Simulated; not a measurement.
# Cost against accuracy in the optics of Tc

Aim: to see which settings the spectrum of Tc depends on, and what each costs.

Method: DFT, PBE, plane-wave PAW, default files, scalar-relativistic, independent-particle optical response without local fields.

## Step 1: Set-up

It takes space group P6_3/mmc (No. 194, hexagonal). Conventional cell: a = 2.740 Å, b = 2.740 Å, c = 4.398 Å, α = 90.00°, β = 90.00°, γ = 120.00°. Nearest to Tc lie 12 Tc at 2.71 to 2.74 Å.

## Step 2: Spectrum

With the density converged, the vertical transitions are summed over the zone.

input.yaml

```yaml
crystal:
  lattice:
    - [2.74, 0.0, 0.0]
    - [-1.37, 2.3729096064, 0.0]
    - [0.0, 0.0, 4.398]
  atoms:
    - { symbol: Tc, position: [0.6666666667, 0.3333333333, 0.75] }
    - { symbol: Tc, position: [0.3333333333, 0.6666666667, 0.25] }
kpoints:
  mp_grid: { grid: [12, 12, 7] }
scf:
  occupations: { method: fermi_dirac, width: 0.05 }
hamiltonian:
  xc: pbe
  pseudopotentials: { kind: paw }
output:
  optics:
    e_range: [0, 20]
    de: 0.05
    sigma: 0.1
    drude_damping: 0.1
    nscf_kmesh: { grid: [15, 15, 8] }
    bands: { spectra_wanted_up_to: 20 }
```

On the command line:

```console
$ dft run input.yaml --threads 4 --pin off --max-ram 8192MiB --backend cpu --events-out ev --progress --plain --runs-dir out
```

Numbers of over 12 decimals in the logs are rounded to 6 here.

The program printed:

```text
[...]
Crystal: 2 atoms, lattice volume = 28.595 Å³
Basis set: ecut = 500 eV, 713 PW (Γ)
Bands: 19, of which v1, the nominal top of the filled ones, is band 15 counted from 1 (14 counted from 0)
[...]
Space group: P63/mmc (ITA 194), of the structure as read, at distance tolerance 3.1e-5 Å
k-points: 76 of 1008
[...]
SCF 1 converged in 8 iterations: F = -10796.089086 eV  dr2 = 9.28e-13
[...]
SCF converged after 8 iterations
Free energy (F): -10796.089086 eV
[...]
Fermi energy:    22.404859 eV
[...]
(head of the table of spectra)
# intraband_term = drude
# n_periodic_directions = 3
# eps1_interband_at_0(xx yy zz xy xz yz) = 258.428749 258.428749 183.287139 -0.000000 0.000000 0.000000
# eps1_interband_at_0_completed(xx yy zz) = 258.508095 258.508095 183.367090
# k_sum = mesh_cells
# eps2_relative_error = 0.0012
# drude_weight_relative_error = 0.0033
# eps1_interband_at_0_relative_error = 0.0045
# f_sum_interband_n_eff(xx yy zz) = 21.372293 21.372293 20.742945
# f_sum_interband_n_eff_momentum_only(xx yy zz) = 20.504066 20.504066 19.933707
# fermi_ev = 22.379636
# fermi_mp_grid = 15 15 8
# fermi_mp_shift = 0 0 0
# occupation_method = fermi_dirac
# smearing_width_ev = 5e-2
# drude_damping_ev = 1e-1
# drude_plasma_energy_squared_ev2(xx yy zz xy xz yz) = 57.251023 57.251023 85.806663 0.000000 0.000000 0.000000
# drude_plasma_energy_ev(xx yy zz) = 7.566441 7.566441 9.263189
# f_sum_intraband_n_eff(xx yy zz) = 1.187287 1.187287 1.779481
# f_sum_n_eff(xx yy zz) = 22.559579 22.559579 22.522426 of n_electrons = 30.000000
```

It took 1.7 min on 4 threads of Arm Neoverse V1, shared host; peak memory 1.2 GiB.

This step gave:

* main peak of the optical conductivity above 1 eV, first axis: 3.428 eV
* centre of weight of the strongest loss peak in the window: 10.73 eV
* Drude plasma energy, first axis: 7.566 eV
* bands summed: 36
* spectra valid up to: 31.22 eV
* program's estimate of the k-sum error in Im epsilon: 0.12 %
* electrons in the f-sum: 22.56

The Im ε has structure finer than the step of the table below, so its rows give means over 0.5 eV, whole bins alone (the curve runs from 0.3 to 20 eV). Peaks (eV: height): E ∥ x or y 1.90: 46.6, 3.40: 45.3, 16.30: 6.45; E ∥ z 3.35: 29.2.

Table of Im ε by photon energy; means over each step:

| photon energy (eV) | E ∥ x or y | E ∥ z |
| --- | --- | --- |
| 1.0 | 61.6 | 52.0 |
| 1.5 | 39.6 | 42.1 |
| 2.0 | 43.3 | 32.2 |
| 2.5 | 37.8 | 30.4 |
| 3.0 | 36.3 | 24.4 |
| 3.5 | 38.3 | 27.1 |
| 4.0 | 19.9 | 24.5 |
| 4.5 | 13.1 | 20.8 |
| 5.0 | 11.6 | 10.2 |
| 5.5 | 7.04 | 7.09 |
| 6.0 | 4.96 | 5.11 |
| 6.5 | 3.95 | 4.44 |
| 7.0 | 3.04 | 3.62 |
| 7.5 | 2.14 | 2.52 |
| 8.0 | 1.82 | 1.90 |
| 8.5 | 1.55 | 1.41 |
| 9.0 | 1.38 | 1.13 |
| 9.5 | 1.23 | 0.954 |
| 10.0 | 1.21 | 1.14 |
| 10.5 | 1.09 | 0.925 |
| 11.0 | 0.964 | 1.35 |
| 11.5 | 1.42 | 1.47 |
| 12.0 | 2.29 | 2.05 |
| 12.5 | 1.94 | 2.66 |
| 13.0 | 1.95 | 2.35 |
| 13.5 | 2.02 | 2.34 |
| 14.0 | 2.14 | 2.35 |
| 14.5 | 2.18 | 3.19 |
| 15.0 | 2.48 | 4.21 |
| 15.5 | 3.97 | 5.00 |
| 16.0 | 5.89 | 4.68 |
| 16.5 | 5.72 | 3.79 |
| 17.0 | 4.52 | 3.36 |
| 17.5 | 4.69 | 3.58 |
| 18.0 | 3.21 | 3.55 |
| 18.5 | 2.66 | 3.21 |
| 19.0 | 2.01 | 2.00 |
| 19.5 | 1.49 | 2.06 |

## Step 3: Functional LDA

The cell stays as it is, so only the potential changes with the functional.

This step: DFT, LDA, plane-wave PAW, default files, scalar-relativistic, independent-particle optical response without local fields.

Edit input.yaml of step 2 so:

```diff
@@ -13,3 +13,3 @@
 hamiltonian:
-  xc: pbe
+  xc: lda
   pseudopotentials: { kind: paw }
```

The program printed:

```text
[...]
Crystal: 2 atoms, lattice volume = 28.595 Å³
Basis set: ecut = 500 eV, 713 PW (Γ)
Bands: 19, of which v1, the nominal top of the filled ones, is band 15 counted from 1 (14 counted from 0)
[...]
k-points: 76 of 1008
[...]
SCF 1 converged in 8 iterations: F = -10562.530730 eV  dr2 = 7.50e-13
[...]
SCF converged after 8 iterations
Free energy (F): -10562.530730 eV
[...]
Fermi energy:    22.104559 eV
[...]
(head of the table of spectra)
# intraband_term = drude
# n_periodic_directions = 3
[...]
# eps1_interband_at_0_completed(xx yy zz) = 258.070109 258.070109 182.324932
# k_sum = mesh_cells
# eps2_relative_error = 0.0012
# drude_weight_relative_error = 0.0028
# eps1_interband_at_0_relative_error = 0.0044
# f_sum_interband_n_eff(xx yy zz) = 21.394789 21.394789 20.764636
# f_sum_interband_n_eff_momentum_only(xx yy zz) = 20.552356 20.552356 19.981315
# fermi_ev = 22.079122
# fermi_mp_grid = 15 15 8
# fermi_mp_shift = 0 0 0
# occupation_method = fermi_dirac
# smearing_width_ev = 5e-2
# drude_damping_ev = 1e-1
[...]
# drude_plasma_energy_ev(xx yy zz) = 7.592038 7.592038 9.286596
# f_sum_intraband_n_eff(xx yy zz) = 1.195334 1.195334 1.788486
# f_sum_n_eff(xx yy zz) = 22.590123 22.590123 22.553121 of n_electrons = 30.000000
```

The job ended after 1.7 min (4 threads; peak memory 1.2 GiB).

This step gave:

```
main peak of the optical conductivity above 1 eV, first axis : 3.445 eV
centre of weight of the strongest loss peak in the window    : 10.71 eV
Drude plasma energy, first axis                              : 7.592 eV
spectra valid up to                                          : 31.19 eV
electrons in the f-sum                                       : 22.59
```

The Im ε, E ∥ x or y has structure finer than the step of the table below, so its rows give means over 1 eV, whole bins alone (the curve runs from 0.3 to 20 eV). Peaks (eV: height): base run 1.9: 46.6, 3.4: 45.3, 16.3: 6.45; functional LDA 1.9: 46.2, 3.5: 44.8.

The runs together, line E ∥ x or y. Im ε, E ∥ x or y against photon energy; means over each step:

| photon energy (eV) | base run | functional LDA |
| --- | --- | --- |
| 1 | 70.2 | 70.1 |
| 2 | 41.6 | 41.4 |
| 3 | 37.9 | 37.7 |
| 4 | 21.7 | 22.1 |
| 5 | 10.9 | 11.0 |
| 6 | 5.04 | 5.06 |
| 7 | 3.00 | 3.04 |
| 8 | 1.83 | 1.87 |
| 9 | 1.38 | 1.41 |
| 10 | 1.19 | 1.23 |
| 11 | 1.03 | 1.10 |
| 12 | 2.08 | 2.15 |
| 13 | 1.93 | 1.95 |
| 14 | 2.14 | 2.15 |
| 15 | 2.65 | 2.53 |
| 16 | 5.61 | 5.41 |
| 17 | 4.80 | 4.84 |
| 18 | 3.42 | 3.52 |
| 19 | 2.01 | 2.03 |

The conductivity's main peak above 1 eV goes from 3.43 to 3.44 eV, the Drude plasma energy along the first axis goes from 7.57 to 7.59 eV and the centre of weight of the strongest loss peak stays at 10.7 eV, at about the same cost.

## Step 4: Functional r2SCAN

Against step 2, at the same geometry, the functional changes.

One rung up from the GGA: a meta-GGA.

This step: DFT, r2SCAN, plane-wave PAW, default files, scalar-relativistic, independent-particle optical response without local fields.

Edit input.yaml of step 3 so:

```diff
@@ -13,3 +13,3 @@
 hamiltonian:
-  xc: lda
+  xc: r2scan
   pseudopotentials: { kind: paw }
```

Total energies of two functionals don't compare.

The program printed:

```text
[...]
Crystal: 2 atoms, lattice volume = 28.595 Å³
Basis set: ecut = 500 eV, 713 PW (Γ), exchange–correlation on 80×80×144 points (64 copies of the dense FFT grid, shifted against one another)
Bands: 19, of which v1, the nominal top of the filled ones, is band 15 counted from 1 (14 counted from 0)
[...]
k-points: 76 of 1008
[...]
SCF 1 converged in 9 iterations: F = -10819.200340 eV  dr2 = 1.73e-13
[...]
SCF converged after 9 iterations
Free energy (F): -10819.200340 eV
[...]
Fermi energy:    22.304777 eV
[...]
(head of the table of spectra)
# intraband_term = drude
# n_periodic_directions = 3
[...]
# eps1_interband_at_0_completed(xx yy zz) = 251.959610 251.959610 177.534635
# k_sum = mesh_cells
# eps2_relative_error = 0.0013
# drude_weight_relative_error = 0.0060
# eps1_interband_at_0_relative_error = 0.0050
# f_sum_interband_n_eff(xx yy zz) = 22.318921 22.318921 21.653847
# f_sum_interband_n_eff_momentum_only(xx yy zz) = 19.729503 19.729503 19.173110
# fermi_ev = 22.278443
# fermi_mp_grid = 15 15 8
# fermi_mp_shift = 0 0 0
# occupation_method = fermi_dirac
# smearing_width_ev = 5e-2
# drude_damping_ev = 1e-1
[...]
# drude_plasma_energy_ev(xx yy zz) = 7.650956 7.650956 9.410125
# f_sum_intraband_n_eff(xx yy zz) = 1.213959 1.213959 1.836383
# f_sum_n_eff(xx yy zz) = 23.532879 23.532879 23.490230 of n_electrons = 30.000000
```

It took 1.8 min on 4 threads; peak memory 1.3 GiB; 7 min of CPU time.

Numbers from this step:

* main peak of the optical conductivity above 1 eV, first axis: 3.597 eV
* centre of weight of the strongest loss peak in the window: 11.20 eV
* Drude plasma energy, first axis: 7.651 eV
* spectra valid up to: 32.65 eV
* program's estimate of the k-sum error in Im epsilon: 0.13 %
* electrons in the f-sum: 23.53

The Im ε, E ∥ x or y has structure finer than the step of the table below, so its rows give means over 0.5 eV, whole bins alone (the curve runs from 0.3 to 20 eV). Peaks (eV: height): base run 1.90: 46.6, 3.40: 45.3, 16.30: 6.45; functional r2SCAN 2.00: 44.5, 3.60: 43.5, 16.95: 6.26.

The runs together, line E ∥ x or y. Im ε, E ∥ x or y against photon energy; means over each step:

| photon energy (eV) | base run | functional r2SCAN |
| --- | --- | --- |
| 1.0 | 61.6 | 61.3 |
| 1.5 | 39.6 | 37.0 |
| 2.0 | 43.3 | 41.3 |
| 2.5 | 37.8 | 37.0 |
| 3.0 | 36.3 | 33.3 |
| 3.5 | 38.3 | 39.6 |
| 4.0 | 19.9 | 23.8 |
| 4.5 | 13.1 | 14.4 |
| 5.0 | 11.6 | 11.8 |
| 5.5 | 7.04 | 9.32 |
| 6.0 | 4.96 | 5.56 |
| 6.5 | 3.95 | 4.31 |
| 7.0 | 3.04 | 3.48 |
| 7.5 | 2.14 | 2.61 |
| 8.0 | 1.82 | 1.96 |
| 8.5 | 1.55 | 1.66 |
| 9.0 | 1.38 | 1.44 |
| 9.5 | 1.23 | 1.29 |
| 10.0 | 1.21 | 1.16 |
| 10.5 | 1.09 | 1.14 |
| 11.0 | 0.964 | 1.02 |
| 11.5 | 1.42 | 0.909 |
| 12.0 | 2.29 | 1.17 |
| 12.5 | 1.94 | 2.05 |
| 13.0 | 1.95 | 1.98 |
| 13.5 | 2.02 | 1.80 |
| 14.0 | 2.14 | 1.92 |
| 14.5 | 2.18 | 2.01 |
| 15.0 | 2.48 | 2.15 |
| 15.5 | 3.97 | 2.19 |
| 16.0 | 5.89 | 3.57 |
| 16.5 | 5.72 | 5.47 |
| 17.0 | 4.52 | 5.93 |
| 17.5 | 4.69 | 4.57 |
| 18.0 | 3.21 | 4.62 |
| 18.5 | 2.66 | 3.77 |
| 19.0 | 2.01 | 2.80 |
| 19.5 | 1.49 | 2.33 |

The conductivity's main peak above 1 eV goes from 3.43 to 3.60 eV, the Drude plasma energy along the first axis goes from 7.57 to 7.65 eV and the centre of weight of the strongest loss peak goes from 10.7 to 11.2 eV, at about the same cost.

## Step 5: Spin-orbit coupling

Does spin-orbit coupling matter here? It needs spinor wave functions, so it costs several times more.

This step: DFT, PBE, plane-wave PAW, default files, with spin-orbit coupling, independent-particle optical response without local fields.

Edit input.yaml of step 4 so:

```diff
@@ -13,4 +13,7 @@
 hamiltonian:
-  xc: r2scan
-  pseudopotentials: { kind: paw }
+  xc: pbe
+  pseudopotentials: { kind: paw_fr }
+magnetization:
+  noncollinear: true
+  spin_orbit: true
 output:
```

The program printed:

```text
[...]
Crystal: 2 atoms, lattice volume = 28.595 Å³
Basis set: ecut = 500 eV, 713 PW (Γ)
Bands: 38, of which v1, the nominal top of the filled ones, is band 30 counted from 1 (29 counted from 0)
[...]
k-points: 76 of 1008
[...]
SCF 1 converged in 8 iterations: F = -10796.999289 eV  dr2 = 1.48e-12
[...]
SCF converged after 8 iterations
Magnetization: |M| = 0.0000 μB,  M = (+0.0000, +0.0000, +0.0000) μB
[...]
Free energy (F): -10796.999289 eV
[...]
Fermi energy:    22.411302 eV
[...]
(head of the table of spectra)
# intraband_term = drude
# n_periodic_directions = 3
[...]
# eps1_interband_at_0_completed(xx yy zz) = 307.079188 307.079188 580.387189
# k_sum = mesh_cells
# eps2_relative_error = 0.0012
# drude_weight_relative_error = 0.0062
# eps1_interband_at_0_relative_error = 0.0148
# f_sum_interband_n_eff(xx yy zz) = 21.428615 21.428615 20.882947
# f_sum_interband_n_eff_momentum_only(xx yy zz) = 20.543293 20.543293 20.220281
# fermi_ev = 22.385652
# fermi_mp_grid = 15 15 8
# fermi_mp_shift = 0 0 0
# occupation_method = fermi_dirac
# smearing_width_ev = 5e-2
# drude_damping_ev = 1e-1
[...]
# drude_plasma_energy_ev(xx yy zz) = 7.396736 7.396736 8.904562
# f_sum_intraband_n_eff(xx yy zz) = 1.134626 1.134626 1.644362
# f_sum_n_eff(xx yy zz) = 22.563241 22.563241 22.527310 of n_electrons = 30.000000
```

It took 17 min on 4 threads; peak memory 2.6 GiB; 68 min of CPU time.

This step gave:

```
main peak of the optical conductivity above 1 eV, first axis : 3.455 eV
centre of weight of the strongest loss peak in the window    : 10.72 eV
Drude plasma energy, first axis                              : 7.397 eV
bands summed                                                 : 72
spectra valid up to                                          : 31.23 eV
program's estimate of the k-sum error in Im epsilon          : 0.12 %
electrons in the f-sum                                       : 22.56
```

The Im ε, E ∥ x or y has structure finer than the step of the table below, so its rows give means over 1 eV, whole bins alone (the curve runs from 0.3 to 20 eV). Peaks (eV: height): base run 1.9: 46.6, 3.4: 45.3, 16.3: 6.45; spin-orbit coupling 1.9: 47.1, 3.5: 45.1.

The runs together, line E ∥ x or y. Table of Im ε, E ∥ x or y by photon energy; means over each step:

| photon energy (eV) | base run | spin-orbit coupling |
| --- | --- | --- |
| 1 | 70.2 | 70.3 |
| 2 | 41.6 | 41.7 |
| 3 | 37.9 | 37.3 |
| 4 | 21.7 | 22.1 |
| 5 | 10.9 | 11.0 |
| 6 | 5.04 | 5.08 |
| 7 | 3.00 | 3.02 |
| 8 | 1.83 | 1.84 |
| 9 | 1.38 | 1.38 |
| 10 | 1.19 | 1.19 |
| 11 | 1.03 | 1.04 |
| 12 | 2.08 | 2.08 |
| 13 | 1.93 | 1.94 |
| 14 | 2.14 | 2.15 |
| 15 | 2.65 | 2.68 |
| 16 | 5.61 | 5.59 |
| 17 | 4.80 | 4.78 |
| 18 | 3.42 | 3.40 |
| 19 | 2.01 | 2.01 |

The conductivity's main peak above 1 eV goes from 3.43 to 3.45 eV, the Drude plasma energy along the first axis goes from 7.57 to 7.40 eV and the centre of weight of the strongest loss peak stays at 10.7 eV, at 10 times the base run's time.

## Step 6: Cost and result

Times are for 4 threads of Arm Neoverse V1, shared host. The runs compared:

| no. | run | Drude plasma energy, first axis (eV) | main peak of the optical conductivity above 1 eV, first axis (eV) | centre of weight of the strongest loss peak in the window (eV) | time | memory (GiB) |
| --- | --- | --- | --- | --- | --- | --- |
| 1 | spectrum | 7.566 | 3.428 | 10.73 | 1.7 min | 1.2 |
| 2 | functional LDA | 7.592 | 3.445 | 10.71 | 1.7 min | 1.2 |
| 3 | functional r2SCAN | 7.651 | 3.597 | 11.20 | 1.8 min | 1.3 |
| 4 | spin-orbit coupling | 7.397 | 3.455 | 10.72 | 17 min | 2.6 |

## Step 7: Outcome

```json
{
  "main peak of the optical conductivity above 1 eV, first axis": "3.43 eV",
  "Drude plasma energy, first axis": "7.57 eV",
  "centre of weight of the strongest loss peak in the window, first axis": "10.7 eV"
}
```

The Drude plasma energy along the first axis moves most in “spin-orbit coupling” (-2 %) and “functional r2SCAN” (+1 %). It changes by under 1 % in “functional LDA”. Along x the bare Drude plasma energy is 7.6 eV; Re ε first rises through zero at 1.59 eV, far lower, because interband transitions screen the carriers. Im ε is 39 there, so the loss peak at that energy is weak. Across the runs of step 6 the Drude plasma energy, first axis runs from 7.40 eV (spin-orbit coupling) to 7.65 eV (functional r2SCAN), while the wall time spans a factor of 10. In the base run ε includes the program's bounded estimate of what the bands above those summed add. The carriers' damping of 0.1 eV is typed, not computed; at 0.8 eV the carriers give 13 % of Im ε along the first axis; the rest comes from the sum over bands, which at low energy also holds close bands and the noise of the mesh. The Fermi-Dirac width of 0.05 eV acts as an electron temperature of 580 K in the carriers' term.

[Logs are printed without paths, hosts, clocks, repeated set-up lines and the standing remarks that a program may print on its own settings, such as how far it seeks lower states.]

[Hosts, paths, dates, database ids (printed as entryN), source tags and the programs' standing remarks are cut or masked in the printed files.]
